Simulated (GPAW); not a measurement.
**MgAg2S2 (model structure): what the settings do to the optical spectrum**

Aim: to see which settings the spectrum of MgAg2S2 (model structure) depends on, and what each costs. The cell was made here by substitution or stacking, whether or not such a phase is known. It was built so: All Ca replaced by Mg and Cu replaced by Ag in the P-3m1 structure of CaCu2S2. The cell given below was relaxed beforehand with the unnamed code.

Program: GPAW 26.7.0. Level of theory: DFT, LDA, plane-wave PAW (GPAW data sets), scalar-relativistic, RPA, optical limit. Results are calculated unless marked as measured.

**1. The starting structure**

It takes space group P-3m1 (No. 164, trigonal). The conventional cell has a = 3.913 Å, b = 3.913 Å, c = 6.633 Å, α = 90.00°, β = 90.00°, γ = 120.00°. Nearest to Ag lie 4 S at 2.56 to 2.73 Å and 3 Ag at 2.73 Å. S has 4 Ag at 2.56 to 2.73 Å and 3 Mg at 2.63 Å nearest. Nearest to Mg lie 6 S at 2.63 Å. All Ca replaced by Mg and Cu replaced by Ag in the P-3m1 structure of CaCu2S2. Farther neighbours and most contacts between anions are not listed.

As a file:

```
Ag S Mg
1.0
     3.91326    0.00000    0.00000
    -1.95663    3.38898    0.00000
     0.00000    0.00000    6.63258
Ag S Mg
2 2 1
Direct
  0.66667 0.33333 0.61511
  0.33333 0.66667 0.38489
  0.66667 0.33333 0.20323
  0.33333 0.66667 0.79677
  0.00000 0.00000 0.00000
```

**2. Bands for the response**

At the fixed density, many empty bands are solved on the mesh of the response, since the spectrum sums over them.

This step: DFT, LDA, plane-wave PAW (GPAW data sets), scalar-relativistic, bands at fixed density (GPAW 26.7.0).

nscf.py reads:

```python
from ase.dft.bandgap import bandgap
from gpaw import GPAW, FermiDirac

calc = GPAW('gs.gpw').fixed_density(kpts={'size': (12, 12, 6), 'gamma': True}, nbands=58, convergence={'bands': 52},
                                    occupations=FermiDirac(0.05), txt='nscf.txt')
print('gap (eV)', bandgap(calc, output=None)[0])
print('direct gap (eV)', bandgap(calc, direct=True, output=None)[0])
calc.write('full.gpw', mode='all')
```

Launch:

```
$ OMP_NUM_THREADS=1 python nscf.py
```

Numbers of over 12 decimals in the logs are rounded to 6 here.

The program printed:

```text
Diagonalizing LCAO Hamiltonian
Converting LCAO to pw mode
convergence criteria:
- Maximum integral of absolute [eigenst]ate change: 4e-08 eV^2 / valence electron
maximum number of iterations: 150

SCF iterations
|iter     |      energy | eigst |  dens |
|iter:   1||             | +2.54 |       |
|iter:   2||             | +1.45 |       |
|iter:   3||             | +0.34 |       |
[...]
|iter:  10||             | -5.96 |       |
|iter:  11||             | -6.77 |       |
|iter:  12||             | -7.49c|       |
SCF steps: 12
  __  _  _
 | _ |_)|_||  |
 |__||  | ||/\| - 26.7.0

Versions:
  Python: 3.12.14
  ASE:    3.29.0
  Numpy:  2.5.5
  Scipy:  1.18.1
  Libxc:  7.0.0

Input parameters:
  mode=PW(ecut=400.0),
  convergence={'bands': 52},
  gpts=array([20, 20, 32]),
  kpts=MonkhorstPack(size=(12, 12, 6), gamma=True),
  maxiter=150,
  nbands=58,
  occupations=Occupations(name='fermi-dirac', width=0.05, fixmagmom=False),
  parallel={},
  xc=XC(name='LDA')

--- standard output ---
gap (eV) 0.123018
direct gap (eV) 0.413267
```

Run time: 7.2 min. Hardware: 1 thread of Arm Neoverse V1, shared host; peak memory 0.66 GiB.

**3. Dielectric function, RPA**

Transitions between filled and empty bands, summed over the zone, give the optical response, so mesh, band count and broadening shape it.

The induced potential is part of this response.

This step: DFT, LDA, plane-wave PAW (GPAW data sets), scalar-relativistic, RPA, optical limit (GPAW 26.7.0).

df.py reads:

```python
from gpaw.response.df import DielectricFunction

df = DielectricFunction('full.gpw', frequencies={'type': 'nonlinear', 'domega0': 0.03, 'omega2': 8},
                        ecut=80,
                        eta=0.05,
                        nbands=52,
                        rate=0.05,
                        txt='df.txt')
for direction in ['x', 'z']:
    df.get_dielectric_function(xc='RPA', direction=direction, filename=f'df_{direction}.csv')
```

Launch:

```
$ OMP_NUM_THREADS=1 python df.py
```

The program printed:

```text
Using integrator: PointIntegrator
NonLinearFrequencyDescriptor(from 0.000 to 96.040 eV, 537 points)
Nonperiodic BCs:  [False False False]
Using integrator: PointIntegrator
NonLinearFrequencyDescriptor(from 0.000 to 96.040 eV, 537 points)
Nonperiodic BCs:  [False False False]
Using integrator: PointIntegrator

Calculating chi0 body with:
    Ground state adapter containing:
    Number of spins: 1
    Number of kpoints: 864
    Number of irreducible kpoints: 242
    Number of completely occupied states: 25
    Number of partially occupied states: 29

[...]
Integral kind: spectral function wings

Calculating drude chi0 with:
    Number of frequency points:537
    Plasma frequency decay rate: 0.05 eV

    Ground state adapter containing:
    Number of spins: 1
    Number of kpoints: 864
    Number of irreducible kpoints: 242
    Number of completely occupied states: 25
    Number of partially occupied states: 29

Symmetries of q_c:
    Direct symmetries (Uq -> q): 4
    Indirect symmetries (TUq -> q): 0
In total 4 allowed symmetries.

242 groups of equivalent kpoints. 71.990741% reduction.

Integral kind: intraband
Plasma frequency:
[[0.18-0.j 0.  +0.j 0.  +0.j]
 [0.  +0.j 0.18+0.j 0.  -0.j]
 [0.  +0.j 0.  -0.j 0.11+0.j]]
```

Run time: 1.8 min. Hardware: 1 thread; peak memory 0.77 GiB.

The Im ε has structure finer than the step of the table below, so its rows give means over 0.5 eV, whole bins alone (the curve runs from 0.305 to 17.8 eV). Peaks (eV: height): E ∥ x 0.40: 3.97, 2.43: 4.68, 2.90: 5.19, 3.94: 6.47, 4.84: 10.6, 5.17: 9.74, 6.28: 8.92; E ∥ z 0.68: 20.0, 1.01: 8.14, 1.70: 8.14, 3.38: 12.7, 3.76: 10.5, 4.20: 10.0, 6.66: 9.80.

Sum at mesh points, not converged in k. The Im ε by photon energy; means over each step:

```
photon energy (eV)  E ∥ x  E ∥ z
               1.0   1.77   5.40
               1.5   1.96   3.49
               2.0   2.31   4.01
               2.5   3.90   3.45
               3.0   4.30   5.79
               3.5   4.27   9.91
               4.0   5.68   8.84
               4.5   8.14   7.93
               5.0   9.25   4.81
               5.5   7.63   4.35
               6.0   7.52   6.59
               6.5   7.40   8.12
               7.0   6.50   8.04
               7.5   6.16   6.66
               8.0   5.17   4.91
               8.5   4.19   4.83
               9.0   3.81   4.03
               9.5   3.14   3.27
              10.0   2.53   2.56
              10.5   2.27   2.11
              11.0   2.08   1.76
              11.5   1.91   1.46
              12.0   1.67   1.46
              12.5   1.40   1.32
              13.0   1.23   1.13
              13.5   1.08   1.13
              14.0   1.01   1.01
              14.5  0.921  0.855
              15.0  0.825  0.811
              15.5  0.780  0.721
              16.0  0.723  0.760
              16.5  0.731  0.758
              17.0  0.675  0.723
              17.5  0.612  0.668
```

**4. ALDA kernel**

The adiabatic LDA kernel adds short-range exchange and correlation to the response; in crystals it binds no excitons.

This step: DFT, LDA, plane-wave PAW (GPAW data sets), scalar-relativistic, linear-response TDDFT with the ALDA kernel, optical limit (GPAW 26.7.0).

Changes to df.py since step 3:

```diff
@@ -8,3 +8,3 @@
                         txt='df.txt')
-for direction in ['x', 'z']:
-    df.get_dielectric_function(xc='RPA', direction=direction, filename=f'df_{direction}.csv')
+for direction in ['x']:
+    df.get_dielectric_function(xc='ALDA', direction=direction, filename=f'df_{direction}.csv')
```

Launch:

```
$ OMP_NUM_THREADS=1 python df.py
```

The program printed:

```text
Using integrator: PointIntegrator
NonLinearFrequencyDescriptor(from 0.000 to 96.040 eV, 537 points)
Nonperiodic BCs:  [False False False]
Using integrator: PointIntegrator
NonLinearFrequencyDescriptor(from 0.000 to 96.040 eV, 537 points)
Nonperiodic BCs:  [False False False]
Using integrator: PointIntegrator

Calculating chi0 body with:
    Ground state adapter containing:
    Number of spins: 1
    Number of kpoints: 864
    Number of irreducible kpoints: 242
    Number of completely occupied states: 25
    Number of partially occupied states: 29

[...]
Integral kind: spectral function wings

Calculating drude chi0 with:
    Number of frequency points:537
    Plasma frequency decay rate: 0.05 eV

    Ground state adapter containing:
    Number of spins: 1
    Number of kpoints: 864
    Number of irreducible kpoints: 242
    Number of completely occupied states: 25
    Number of partially occupied states: 29

Symmetries of q_c:
    Direct symmetries (Uq -> q): 4
    Indirect symmetries (TUq -> q): 0
In total 4 allowed symmetries.

242 groups of equivalent kpoints. 71.990741% reduction.

Integral kind: intraband
Plasma frequency:
[[0.18-0.j 0.  +0.j 0.  +0.j]
 [0.  +0.j 0.18+0.j 0.  -0.j]
 [0.  +0.j 0.  -0.j 0.11+0.j]]
```

The job ended after 2.1 min (1 thread; peak memory 1.6 GiB).

The Im ε has structure finer than the step of the table below, so its rows give means over 0.5 eV, whole bins alone (the curve runs from 0.305 to 17.8 eV). Peaks (eV: height): base run 0.40: 3.97, 2.43: 4.68, 2.90: 5.19, 3.94: 6.47, 4.84: 10.6, 5.17: 9.74, 6.28: 8.92; ALDA kernel 0.40: 4.03, 2.43: 5.04, 2.90: 5.51, 3.94: 6.81, 4.65: 11.3, 5.17: 10.1, 6.28: 9.33.

The runs together. The Im ε by photon energy; means over each step:

```
photon energy (eV)  base run  ALDA kernel
               1.0      1.77         1.83
               1.5      1.96         2.06
               2.0      2.31         2.46
               2.5      3.90         4.24
               3.0      4.30         4.56
               3.5      4.27         4.50
               4.0      5.68         6.01
               4.5      8.14         8.78
               5.0      9.25         9.65
               5.5      7.63         7.80
               6.0      7.52         7.89
               6.5      7.40         7.72
               7.0      6.50         6.85
               7.5      6.16         6.37
               8.0      5.17         5.22
               8.5      4.19         4.27
               9.0      3.81         3.79
               9.5      3.14         3.11
              10.0      2.53         2.50
              10.5      2.27         2.25
              11.0      2.08         2.05
              11.5      1.91         1.89
              12.0      1.67         1.64
              12.5      1.40         1.38
              13.0      1.23         1.21
              13.5      1.08         1.07
              14.0      1.01        0.988
              14.5     0.921        0.902
              15.0     0.825        0.819
              15.5     0.780        0.777
              16.0     0.723        0.726
              16.5     0.731        0.740
              17.0     0.675        0.681
              17.5     0.612        0.623
```

**5. Carrier damping, 0.4 eV**

The Drude term's damping is changed.

This step: DFT, LDA, plane-wave PAW (GPAW data sets), scalar-relativistic, RPA, optical limit (GPAW 26.7.0).

df.py reads:

```python
from gpaw.response.df import DielectricFunction

df = DielectricFunction('full.gpw', frequencies={'type': 'nonlinear', 'domega0': 0.03, 'omega2': 8},
                        ecut=80,
                        eta=0.05,
                        nbands=52,
                        rate=0.4,
                        txt='df.txt')
for direction in ['x']:
    df.get_dielectric_function(xc='RPA', direction=direction, filename=f'df_{direction}.csv')
```

Launch:

```
$ OMP_NUM_THREADS=1 python df.py
```

The program printed:

```text
Using integrator: PointIntegrator
NonLinearFrequencyDescriptor(from 0.000 to 96.040 eV, 537 points)
Nonperiodic BCs:  [False False False]
Using integrator: PointIntegrator
NonLinearFrequencyDescriptor(from 0.000 to 96.040 eV, 537 points)
Nonperiodic BCs:  [False False False]
Using integrator: PointIntegrator

Calculating chi0 body with:
    Ground state adapter containing:
    Number of spins: 1
    Number of kpoints: 864
    Number of irreducible kpoints: 242
    Number of completely occupied states: 25
    Number of partially occupied states: 29

[...]
Integral kind: spectral function wings

Calculating drude chi0 with:
    Number of frequency points:537
    Plasma frequency decay rate: 0.4 eV

    Ground state adapter containing:
    Number of spins: 1
    Number of kpoints: 864
    Number of irreducible kpoints: 242
    Number of completely occupied states: 25
    Number of partially occupied states: 29

Symmetries of q_c:
    Direct symmetries (Uq -> q): 4
    Indirect symmetries (TUq -> q): 0
In total 4 allowed symmetries.

242 groups of equivalent kpoints. 71.990741% reduction.

Integral kind: intraband
Plasma frequency:
[[0.18-0.j 0.  +0.j 0.  +0.j]
 [0.  +0.j 0.18+0.j 0.  -0.j]
 [0.  +0.j 0.  -0.j 0.11+0.j]]
```

Run time: 1.8 min. Hardware: 1 thread; peak memory 0.77 GiB.

The runs together. The Im ε by photon energy; read off at these points:

```
photon energy (eV)  base run  carrier damping, 0.4 eV
              0.50      1.44                        -
              1.00      2.04                        -
              1.50      1.51                     1.51
              2.00      2.70                     2.70
              2.50      3.54                     3.54
              3.00      3.54                     3.54
              3.50      4.21                     4.21
              3.94      6.43                     6.43
              4.00      5.61                     5.61
              4.50      7.47                     7.47
              4.84      10.6                     10.6
              5.00      8.01                     8.01
              5.17      9.72                     9.72
              5.50      7.35                     7.35
              6.00      7.65                     7.65
              6.28      8.91                     8.91
              6.50      6.79                     6.79
              7.00      6.00                     6.00
              7.10      6.80                     6.80
              7.50      6.07                     6.07
              8.00      5.04                     5.04
              8.50      4.20                     4.20
              9.00      3.75                     3.75
              9.50      3.09                     3.09
             10.00      2.63                     2.63
             10.50      2.30                     2.30
             11.00      2.15                     2.15
             11.50      1.89                     1.89
             12.00      1.71                     1.71
             12.50      1.38                     1.38
             13.00      1.22                     1.22
             13.50      1.02                     1.02
             14.00     0.993                    0.993
             14.50     0.942                    0.942
             15.00     0.830                    0.830
             15.50     0.791                    0.791
             16.00     0.721                    0.721
             16.50     0.747                    0.747
             17.00     0.689                    0.689
             17.50     0.608                    0.608
```

The most distinct maxima of the Im ε (base run) lie at 2.90, 3.94, 4.84, 5.17 and 6.28 eV, the highest at 4.84 eV.

**6. Another setting tried**

In this try the input is made faulty on purpose, to show what that does.

Changes to df.py since step 5:

```diff
@@ -5,4 +5,4 @@
                         eta=0.05,
-                        nbands=52,
-                        rate=0.4,
+                        nbands=29,
+                        rate=0.05,
                         txt='df.txt')
```

Launch:

```
$ OMP_NUM_THREADS=1 python df.py
```

The program printed:

```text
Using integrator: PointIntegrator
NonLinearFrequencyDescriptor(from 0.000 to 78.754 eV, 518 points)
Nonperiodic BCs:  [False False False]
Using integrator: PointIntegrator
NonLinearFrequencyDescriptor(from 0.000 to 78.754 eV, 518 points)
Nonperiodic BCs:  [False False False]
Using integrator: PointIntegrator

Calculating chi0 body with:
    Ground state adapter containing:
    Number of spins: 1
    Number of kpoints: 864
    Number of irreducible kpoints: 242
    Number of completely occupied states: 25
    Number of partially occupied states: 29

    Linear response parametrization:
    q_c: [0.0, 0.0, 0.0]
    Number of frequency points: 518
    Planewave cutoff: 80.0
    Number of bands: 29
    Number of planewaves: 135
    Broadening (eta): 0.05

Integrating chi0 body.

Symmetries of q_c:
    Direct symmetries (Uq -> q): 4
    Indirect symmetries (TUq -> q): 0
In total 4 allowed symmetries.

242 groups of equivalent kpoints. 71.990741% reduction.

Integral kind: spectral function

Calculating chi0 optical extensions with:
    Ground state adapter containing:
    Number of spins: 1
    Number of kpoints: 864
    Number of irreducible kpoints: 242
    Number of completely occupied states: 25
    Number of partially occupied states: 29

    Linear response parametrization:
    Number of frequency points: 518
    Planewave cutoff: 80.0
    Number of bands: 29
    Number of planewaves: 135
    Broadening (eta): 0.05
Integrating chi0 head and wings.

Symmetries of q_c:
    Direct symmetries (Uq -> q): 4
    Indirect symmetries (TUq -> q): 0
In total 4 allowed symmetries.

242 groups of equivalent kpoints. 71.990741% reduction.

Integral kind: spectral function wings

Calculating drude chi0 with:
    Number of frequency points:518
    Plasma frequency decay rate: 0.05 eV

    Ground state adapter containing:
    Number of spins: 1
    Number of kpoints: 864
    Number of irreducible kpoints: 242
    Number of completely occupied states: 25
    Number of partially occupied states: 29

Symmetries of q_c:
    Direct symmetries (Uq -> q): 4
    Indirect symmetries (TUq -> q): 0
In total 4 allowed symmetries.

242 groups of equivalent kpoints. 71.990741% reduction.

Integral kind: intraband
Plasma frequency:
[[0.18-0.j 0.  +0.j 0.  +0.j]
 [0.  +0.j 0.18+0.j 0.  -0.j]
 [0.  +0.j 0.  -0.j 0.11+0.j]]
```

Elapsed: 43 s, on 1 thread; peak memory 0.75 GiB.

The run finished. A setting was moved off its sound value on purpose, so it serves as a test and not as the result.

The fault put into the input: too few bands in the response.

The base run's input doesn't have this fault.

(Part 1 of 2 ends here.)

[Machine, clock and banner lines and Python warnings are left out of the logs.]

[Logs are printed without paths, hosts, clocks, repeated set-up lines and the standing remarks that a program may print on its own settings, such as how far it seeks lower states.]

[Hosts, paths, dates, database ids (printed as entryN), source tags and the programs' standing remarks are cut or masked in the printed files.]
